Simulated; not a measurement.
# Formation energy and levels of the substitutional impurity Si_Al in AlN (F-43m)

Charge states of Si_Al in AlN (F-43m), set against the band edges. Model: a cell of 54 host atoms with 1 Al taken out and 1 Si put in.

Calculated with an electronic-structure code; place-levels on r2SCAN runs: charge-transition levels and formation energies with image-charge correction and potential alignment at the atomic sites; PAW set soft_1.

### Step 1. Set-up

The cell holds 54 atoms: 26 Al, 27 N and 1 Si. Cell: a = 9.269 Å, b = 9.269 Å, c = 9.269 Å, α = 60.0°, β = 60.0°, γ = 60.0°. It derives from AlN (space group F-43m). Nearest the centre at fractional (0.333, 0.667, 0.667): Si35 at 0.00 Å, N34 at 1.89 Å, N30 at 1.89 Å, N18 at 1.89 Å, N36 at 1.89 Å, Al23 at 3.09 Å, Al31 at 3.09 Å, Al5 at 3.09 Å.

Structure file:

```xyz
54
Lattice="0.0000 6.5542 6.5542 6.5542 0.0000 6.5542 6.5542 6.5542 0.0000" Properties=species:S:1:pos:R:3 pbc="T T T"
Al    0.0000    0.0000    0.0000
N     1.0924    1.0924    1.0924
Al    2.1847    2.1847    0.0000
N     3.2771    3.2771    1.0924
Al    4.3695    4.3695    0.0000
N     5.4618    5.4618    1.0924
Al    2.1847    0.0000    2.1847
N     3.2771    1.0924    3.2771
Al    4.3695    2.1847    2.1847
N     5.4618    3.2771    3.2771
Al    6.5542    4.3695    2.1847
N     7.6466    5.4618    3.2771
Al    4.3695    0.0000    4.3695
N     5.4618    1.0924    5.4618
Al    6.5542    2.1847    4.3695
N     7.6466    3.2771    5.4618
Al    8.7389    4.3695    4.3695
N     9.8313    5.4618    5.4618
Al    0.0000    2.1847    2.1847
N     1.0924    3.2771    3.2771
Al    2.1847    4.3695    2.1847
N     3.2771    5.4618    3.2771
Al    4.3695    6.5542    2.1847
N     5.4618    7.6466    3.2771
Al    2.1847    2.1847    4.3695
N     3.2771    3.2771    5.4618
Al    4.3695    4.3695    4.3695
N     5.4618    5.4618    5.4618
Al    6.5542    6.5542    4.3695
N     7.6466    7.6466    5.4618
Al    4.3695    2.1847    6.5542
N     5.4618    3.2771    7.6466
Al    6.5542    4.3695    6.5542
N     7.6466    5.4618    7.6466
Si    8.7389    6.5542    6.5542
N     9.8313    7.6466    7.6466
Al    0.0000    4.3695    4.3695
N     1.0924    5.4618    5.4618
Al    2.1847    6.5542    4.3695
N     3.2771    7.6466    5.4618
Al    4.3695    8.7389    4.3695
N     5.4618    9.8313    5.4618
Al    2.1847    4.3695    6.5542
N     3.2771    5.4618    7.6466
Al    4.3695    6.5542    6.5542
N     5.4618    7.6466    7.6466
Al    6.5542    8.7389    6.5542
N     7.6466    9.8313    7.6466
Al    4.3695    4.3695    8.7389
N     5.4618    5.4618    9.8313
Al    6.5542    6.5542    8.7389
N     7.6466    7.6466    9.8313
Al    8.7389    8.7389    8.7389
N     9.8313    9.8313    9.8313
```

Known beforehand: the electronic dielectric constant, 4.64, and the static one, 8.51, computed on the host (DFPT, PBEsol, on the r2SCAN cell), and a cell off the functional's own equilibrium shifts the ionic part.

The cell's shortest repeat is 9.3 Å.

### Step 2. Charge states

Levels follow from differences of total energies between charge states, each relaxed by itself.

Random displacements of about 0.05 Å break the site symmetry at the start, so that the relaxation can reach a distorted minimum if there is one. Forces are taken at one point at (¼, ¼, ¼). The cell holds 1 electron more than the neutral one, with a uniform background that keeps it neutral on the whole.

The sampling was tested on the host first: at the k-points planned (1x1x1 shifted 0.25 0.25 0.25) its energy lies 0.045 eV an atom from the dense-mesh value, so the final energies take a denser sampling.

One of the inputs; charge, spin and start change from state to state.

qm1.relax/input.yaml

```yaml
crystal:
  lattice:
    - [0.0, 6.55418986, 6.55418986]
    - [6.55418986, 0.0, 6.55418986]
    - [6.55418986, 6.55418986, 0.0]
  atoms:
    - { symbol: Al, position: [0.0, 0.0, 0.0] }
    - { symbol: "N", position: [0.08333333, 0.08333333, 0.08333333] }
    - { symbol: Al, position: [0.0, 0.0, 0.33333333] }
    - { symbol: "N", position: [0.08333333, 0.08333333, 0.41666667] }
    - { symbol: Al, position: [0.0, 0.0, 0.66666667] }
    - { symbol: "N", position: [0.08333333, 0.08333333, 0.75] }
    - { symbol: Al, position: [0.0, 0.33333333, 0.0] }
    - { symbol: "N", position: [0.08333333, 0.41666667, 0.08333333] }
    - { symbol: Al, position: [0.0, 0.33333333, 0.33333333] }
    - { symbol: "N", position: [0.08333333, 0.41666667, 0.41666667] }
    - { symbol: Al, position: [0.0, 0.33333333, 0.66666667] }
    - { symbol: "N", position: [0.08333333, 0.41666667, 0.75] }
    - { symbol: Al, position: [0.0, 0.66666667, 0.0] }
    - { symbol: "N", position: [0.08333333, 0.75, 0.08333333] }
    - { symbol: Al, position: [0.0, 0.66666667, 0.33333333] }
    - { symbol: "N", position: [0.08333333, 0.75, 0.41666667] }
    - { symbol: Al, position: [0.0, 0.66666667, 0.66666667] }
    - { symbol: "N", position: [0.08333333, 0.75, 0.75] }
    - { symbol: Al, position: [0.33333333, 0.0, 0.0] }
    - { symbol: "N", position: [0.41666667, 0.08333333, 0.08333333] }
    - { symbol: Al, position: [0.33333333, 0.0, 0.33333333] }
    - { symbol: "N", position: [0.41666667, 0.08333333, 0.41666667] }
    - { symbol: Al, position: [0.33333333, 0.0, 0.66666667] }
    - { symbol: "N", position: [0.41666667, 0.08333333, 0.75] }
    - { symbol: Al, position: [0.33333333, 0.33333333, 0.0] }
    - { symbol: "N", position: [0.41666667, 0.41666667, 0.08333333] }
    - { symbol: Al, position: [0.33333333, 0.33333333, 0.33333333] }
    - { symbol: "N", position: [0.41666667, 0.41666667, 0.41666667] }
    - { symbol: Al, position: [0.33333333, 0.33333333, 0.66666667] }
    - { symbol: "N", position: [0.41666667, 0.41666667, 0.75] }
    - { symbol: Al, position: [0.33333333, 0.66666667, 0.0] }
    - { symbol: "N", position: [0.41666667, 0.75, 0.08333333] }
    - { symbol: Al, position: [0.33333333, 0.66666667, 0.33333333] }
    - { symbol: "N", position: [0.41666667, 0.75, 0.41666667] }
    - { symbol: Si, position: [0.33333333, 0.66666667, 0.66666667] }
    - { symbol: "N", position: [0.41666667, 0.75, 0.75] }
    - { symbol: Al, position: [0.66666667, 0.0, 0.0] }
    - { symbol: "N", position: [0.75, 0.08333333, 0.08333333] }
    - { symbol: Al, position: [0.66666667, 0.0, 0.33333333] }
    - { symbol: "N", position: [0.75, 0.08333333, 0.41666667] }
    - { symbol: Al, position: [0.66666667, 0.0, 0.66666667] }
    - { symbol: "N", position: [0.75, 0.08333333, 0.75] }
    - { symbol: Al, position: [0.66666667, 0.33333333, 0.0] }
    - { symbol: "N", position: [0.75, 0.41666667, 0.08333333] }
    - { symbol: Al, position: [0.66666667, 0.33333333, 0.33333333] }
    - { symbol: "N", position: [0.75, 0.41666667, 0.41666667] }
    - { symbol: Al, position: [0.66666667, 0.33333333, 0.66666667] }
    - { symbol: "N", position: [0.75, 0.41666667, 0.75] }
    - { symbol: Al, position: [0.66666667, 0.66666667, 0.0] }
    - { symbol: "N", position: [0.75, 0.75, 0.08333333] }
    - { symbol: Al, position: [0.66666667, 0.66666667, 0.33333333] }
    - { symbol: "N", position: [0.75, 0.75, 0.41666667] }
    - { symbol: Al, position: [0.66666667, 0.66666667, 0.66666667] }
    - { symbol: "N", position: [0.75, 0.75, 0.75] }
  host:
    repeats: [3, 3, 3]
    atoms:
      - { symbol: Al, position: [0.0, 0.0, 0.0] }
      - { symbol: "N", position: [0.25, 0.25, 0.25] }
total_charge: -1
basis:
  ecutwfc: 500
  xc_grid: 2
hamiltonian:
  xc: r2scan
  pseudopotentials: { kind: paw, paw: { folder: soft_1 } }
kpoints:
  mp_grid: { grid: [1, 1, 1], shift: [0.25, 0.25, 0.25] }
scf:
  occupations: { method: fixed }
  max_iter: 100
output:
  forces: true
  charged_corrections:
    epsilon: 4.64
    static_epsilon: 8.51
    defect_position: [0.333333, 0.666667, 0.666667]
relax:
  f_tol: 0.02
  max_steps: 80
  random_displacement: { amplitude: 0.05, seed: 61 }
checkpoint:
  write: "../qm1.relax.run"
  compress: false
  write_wavefunctions: true
  write_every: 100000
```

Started as:

```bash
> dft run input.yaml --threads 4 --pin off --max-ram 7536MiB --backend cpu --events-out ev --progress --plain --runs-dir out
```

The relaxed structure is kept and the sampling changed to a 2×2×2 shifted mesh.

The run of this state that the levels use, under r2SCAN:

qm1.point/input.yaml

```yaml
crystal:
  checkpoint: "../qm1.relax.run"
  host: checkpoint
total_charge: -1
basis:
  ecutwfc: 500
  xc_grid: 2
hamiltonian:
  xc: r2scan
  pseudopotentials: { kind: paw, paw: { folder: soft_1 } }
kpoints:
  mp_grid: { grid: [2, 2, 2], shift: [0.5, 0.5, 0.5] }
scf:
  occupations: { method: fermi_dirac, width: 0.01 }
  max_iter: 100
output:
  forces: true
  eigenvalues: true
  charged_corrections:
    epsilon: 4.64
    static_epsilon: 8.51
    defect_position: [0.333333, 0.666667, 0.666667]
  eigenstates: { localisation: true }
  populations: true
  band_densities: [{ bands: [v1, v1] }, { bands: [c1, c1] }]
  write_density: true
  write_potential: true
  volumetric_format: npy
checkpoint:
  read: "../qm1.relax.run"
  write: "../qm1.point.run"
  compress: false
  write_wavefunctions: false
  write_every: 100000
```

Relaxations under r2SCAN at one point at (¼, ¼, ¼); times on 4 threads of Arm Neoverse V1, shared host:

```csv
charge,moment (μB),occupations,outcome,steps,largest displacement against the far atoms (Å),time
−1,0,fixed,converged,16,0.48,2 min
0,1,fixed,converged,6,0.15,2.2 min
+1,0,fixed,converged,5,0.11,44 s
```

Single points under r2SCAN at a 2×2×2 shifted mesh; times on 4 threads of Arm Neoverse V1, shared host:

```csv
charge,moment (μB),occupations,outcome,time
−1,0,fermi-dirac,converged,52 s
0,1,fermi-dirac,converged,2 min
+1,0,fermi-dirac,converged,51 s
```

Distances (Å) from Si35 to the nearest atoms after relaxation with r2SCAN:

```csv
charge,moment (μB),1.,2.,3.,4.,5.,6.
−1,0,N 1.81,N 1.81,N 1.81,N 2.30,Al 2.59,Al 2.59
0,1,N 1.79,N 1.79,N 1.79,N 1.87,Al 2.92,Al 2.92
+1,0,N 1.78,N 1.78,N 1.78,N 1.78,Al 3.09,Al 3.09
```

### Step 3. Levels against the band edges, r2SCAN

A charged cell interacts with its images and the background, and its potential has another zero than the host's. place-levels removes the first by a point-charge model, screened by the static dielectric constant since the ions have relaxed around the charge, and the second by comparing potentials at atoms far from the defect.

The host is a run of the defect-free crystal in the same cutoffs, grids and k-points, so that basis and sampling errors cancel in part in the differences. The host is run in a cell of 2 atoms on a matching mesh. Its band edges are searched through the zone by a band path, so the gap is smaller than, or equal to, that on the mesh. Chemical potentials are energies per atom of Al (fcc) and Si (diamond), run with the same functional and cutoff.

levels.point.yaml

```yaml
host:
  run: host.point.run
states: [qm1.point.run, q0_M1.point.run, qp1.point.run]
geometry_from:
  qm1.point.run: qm1.relax.run
  q0_M1.point.run: q0_M1.relax.run
  qp1.point.run: qp1.relax.run
  host.point.run: host.relax.run
chemical_potentials:
  Al:
    energy: -540.418346
    dataset: <sha256 of the dataset>
  Si:
    energy: -639.06578
    dataset: <sha256 of the dataset>
epsilon: 4.64
static_epsilon: 8.51
vertical:
  - { from: qm1.point.run, to: qm1.point_neutral.run }
  - { from: qp1.point.run, to: qp1.point_neutral.run }
```

Started as:

```bash
> dft place-levels levels.point.yaml -- --threads 4 --pin off --max-ram 7536MiB
```

Numbers of over 12 decimals in the logs are rounded to 6 here.

The program printed:

```text
[... repeated set-up lines and file paths are left out, and long positions are rounded to six places ...]
(+1/0) 4.371 eV above the valence edge, in the conduction band
(0/-1) 4.715 eV above the valence edge, in the conduction band
formation energy of charge +1: -1.597 eV with the Fermi level at the valence edge
formation energy of charge 0: +2.774 eV with the Fermi level at the valence edge
formation energy of charge -1: +7.489 eV with the Fermi level at the valence edge
vertical -1 to 0: no energy, since no alignment is typed
  the change from vertical[0].from (qm1.point.run) to vertical[0].to (qm1.point_neutral.run): by its potential at epsilon 4.64 it stands at 0.271 0.603 0.604, with an rms radius of about 2.2 Å (1.2 1.2 1.2 Å across the planes of the cell's vectors); [...]
vertical +1 to 0: no energy, since no alignment is typed
  the change from vertical[1].from (qp1.point.run) to vertical[1].to (qp1.point_neutral.run): by its potential at epsilon 4.64 it stands at 0.377 0.711 0.713, with an rms radius of about 5.1 Å (3.0 3.0 3.0 Å across the planes of the cell's vectors); [...]
  edges by r2scan, gap 3.918 eV; the host is sampled to repeats of 18.54 Å
  the defect's cells are sampled to repeats of 18.54 Å, like sampling
  charge +1: -25174.7794 eV with its correction of +0.313 eV, at epsilon 8.51, aligned at sites: +0.0175 eV, mean over 19 atomic sites at or beyond 4.63 Å from the host's site at [0.3332, 0.6666, 0.6666] by the defect at [0.3333, 0.6667, 0.6667], with [...]
  charge 0: +0.000 eV for its dipole among its images, +0.000 omitted
  charge -1: -25152.2924 eV with its correction of +0.167 eV, at epsilon 8.51, aligned at sites: +0.1293 eV, mean over 19 atomic sites at or beyond 4.63 Å from the host's site at [0.3332, 0.6666, 0.6666] by the defect at [0.3333, 0.6667, 0.6667], with [...]
  of states[2] (qp1.point.run): how wide its charge is, is not read beside other atoms or cores, and a band state would take no correction. [...]
  of states[1] (q0_M1.point.run): its alignment with the host at atomic sites is doubtful: the mean over the far sites moves by -0.1024 eV from their farther parts to their nearer, more than 0.05 eV. [...]
  of vertical[0].to (qm1.point_neutral.run): stability_check_not_made
  of vertical[1].from (qp1.point.run): it parts from the run at its places by a charge that spreads by about 3 Å along one vector (1.3 Å or more is wide), by its potential at epsilon 4.64, taken for that of held ions (one typed too small widens it), where the [...]
  vertical[1].to (qp1.point_neutral.run): levels filled in part (TS 0.004 eV): its energy is of no whole electron's
  of vertical[1].to (qp1.point_neutral.run): its moments are held at its close (magnetization.spin_locking), by a field of 0.293 eV a Bohr magneton, and its energy and levels are of the state that this holds: a run that lets them go can end lower; [...]
```

The job ended after 0.35 s (4 threads of Arm Neoverse V1, shared host).

Levels between the charges placed, in eV above the valence top:

```csv
,gap (eV),(+1/0),(0/−1)
r2SCAN,3.92,4.37,4.71
```

Corrections by state:

```csv
charge,moment (μB),image terms and alignment (eV),band filling (eV),ε used,"over the lowest of its charge, as the program ranks them, band filling apart (eV)"
+1,0.0,0.313,-,8.51,0.000
0,1.0,0.000,-,-,0.000
−1,0.0,0.167,-,8.51,0.000
```

The charged structures listed were also run neutral, and place-levels reads from each pair, by the potential or the spins, how wide the charge is by which they differ; that can be the carrier of either run.

```csv
charge,rms radius (Å),spread where it is widest against the cell (Å),wide from (Å),reading
+1,5.1,2.97,1.31,wide
−1,2.2,1.24,1.31,narrow
```

The neutral runs of these pairs need not share the spin of the lowest neutral state, and very wide values only mean spread over the cell.

From the program's caveats on the states, each cut to its opening words:

- charge +1: how wide its charge is, is not read beside other atoms or cores, and a band state would take no correction
- charge +1: its alignment with the host at atomic sites is doubtful: the mean over the far sites moves by -0.1562 eV from their farther parts to their nearer, more than [...]
- charge 0 (1 μB): its alignment with the host at atomic sites is doubtful: the mean over the far sites moves by -0.1024 eV from their farther parts to their nearer, more than [...]
- charge 0 (1 μB): flagged: stability check not made

The host's formation energy from the elements is -1.603 eV per atom; it sets how far the chemical potentials can move.

Formation energies (eV), Al-rich (Δμ(Al) = 0.00 eV, Δμ(N) = -3.21 eV, Δμ(Si) = 0.00 eV):

```csv
charge,Fermi level at the valence top,at the conduction bottom
+1,-1.60,2.32
0,2.77,2.77
−1,7.49,3.57
```

Formation energies (eV), N-rich (Δμ(N) = 0.00 eV, Δμ(Al) = -3.21 eV, Δμ(Si) = 0.00 eV):

```csv
charge,Fermi level at the valence top,at the conduction bottom
+1,-4.80,-0.88
0,-0.43,-0.43
−1,4.28,0.36
```

### Step 4. The same at the relaxations' own k-points

The relaxations' own energies give the levels at their sampling, for comparison.

levels.relax_mesh.yaml

```yaml
host:
  run: host.relax.run
states: [qm1.relax.run, q0_M1.relax.run, qp1.relax.run]
chemical_potentials:
  Al:
    energy: -540.418346
    dataset: <sha256 of the dataset>
  Si:
    energy: -639.06578
    dataset: <sha256 of the dataset>
```

Started as:

```bash
> dft place-levels levels.relax_mesh.yaml -- --threads 4 --pin off --max-ram 7536MiB
```

The program printed:

```text
(+1/0) 4.435 eV above the valence edge, in the conduction band
(0/-1) 4.590 eV above the valence edge, in the conduction band
formation energy of charge +1: -1.542 eV with the Fermi level at the valence edge
formation energy of charge 0: +2.892 eV with the Fermi level at the valence edge
formation energy of charge -1: +7.482 eV with the Fermi level at the valence edge
  edges by r2scan, gap 3.870 eV; the host is sampled to repeats of 9.27 Å
[... the lines on each state left out ...]
```

It took 0.12 s on 4 threads.

Levels between neighbouring charges, in eV above the valence top:

```csv
,gap (eV),(+1/0),(0/−1)
"one point at (¼, ¼, ¼)",3.87,4.43,4.59
a 2×2×2 shifted mesh,3.92,4.37,4.71
```

Going from one point at (¼, ¼, ¼) to a 2×2×2 shifted mesh moves the levels that carry no band-filling term by up to 0.13 eV and formation energies against the elements by up to 0.12 eV.

### Step 5. What came out

```
gap of the host                                                          : 3.92 eV (r2SCAN)
level (plus 1/0)                                                         : 4.37 eV above the valence top, past the conduction bottom
level (0/minus 1)                                                        : 4.71 eV above the valence top, past the conduction bottom
lowest of the charges placed, just above the valence top (0.02 eV)       : +1
lowest of the charges placed, just below the conduction bottom (0.02 eV) : +1
lowest formation energy at mid-gap of the charges run, Al-rich           : 0.36 eV
lowest formation energy at mid-gap of the charges run, N-rich            : -2.84 eV
standing of these levels                                                 : doubtful, see below
```

What this shows: Of the charges placed (−1, 0 and +1), +1 is the lowest from 0.02 eV above the valence top to 0.02 eV below the conduction bottom, a gap of 3.92 eV. A neutral run at a charged structure lies 0.23 eV below the neutral state placed. Unless it holds a band carrier, charge 0 isn't at its lowest here, and with that energy the steps would read (+1/0) 4.14 eV and (0/−1) 4.94 eV, which can change which charges are lowest. Charges above +1 were not placed, so these runs say nothing of levels that involve them. States placed: +1 at 0 μB; 0 at 1 μB; −1 at 0 μB. Other spin states or structures, where not listed, weren't placed. Si is taken at its element; compounds, which aren't counted here, bound the chemical potentials and would shift these formation energies. The lowest formation energy (N-rich) is negative across the gap, so the defect would form by itself: these chemical potentials lie beyond what competing compounds allow, or the host is unstable against it. Going from one point at (¼, ¼, ¼) to a 2×2×2 shifted mesh moves the levels that carry no band-filling term by up to 0.13 eV and formation energies against the elements by up to 0.12 eV. The program doubts the alignment of potentials for at least one state, a sign that the cell is small. Keep in mind: r2SCAN makes the gap too small and tends to spread out bound carriers; where a gas molecule sets a chemical potential or the host's formation energy, its binding is uncorrected; force components of up to 0.52 eV/Å remain in a run at the final settings.

[Logs are printed without paths, hosts, clocks, repeated set-up lines and the standing remarks that a program may print on its own settings, such as how far it seeks lower states.]

[Hosts, paths, dates, database ids (printed as entryN), source tags and the programs' standing remarks are cut or masked in the printed files.]

[Where a table of states has a column of steps, it counts the stored structures, which are thinned; the runs took as many ionic steps or more.]

[A defect's name tells the site on which it was built; relaxed atoms can leave that site.]

[For some hosts the program warned that the k-mesh of the response run may be too coarse for force constants and the static dielectric constant; such warnings are not shown here.]
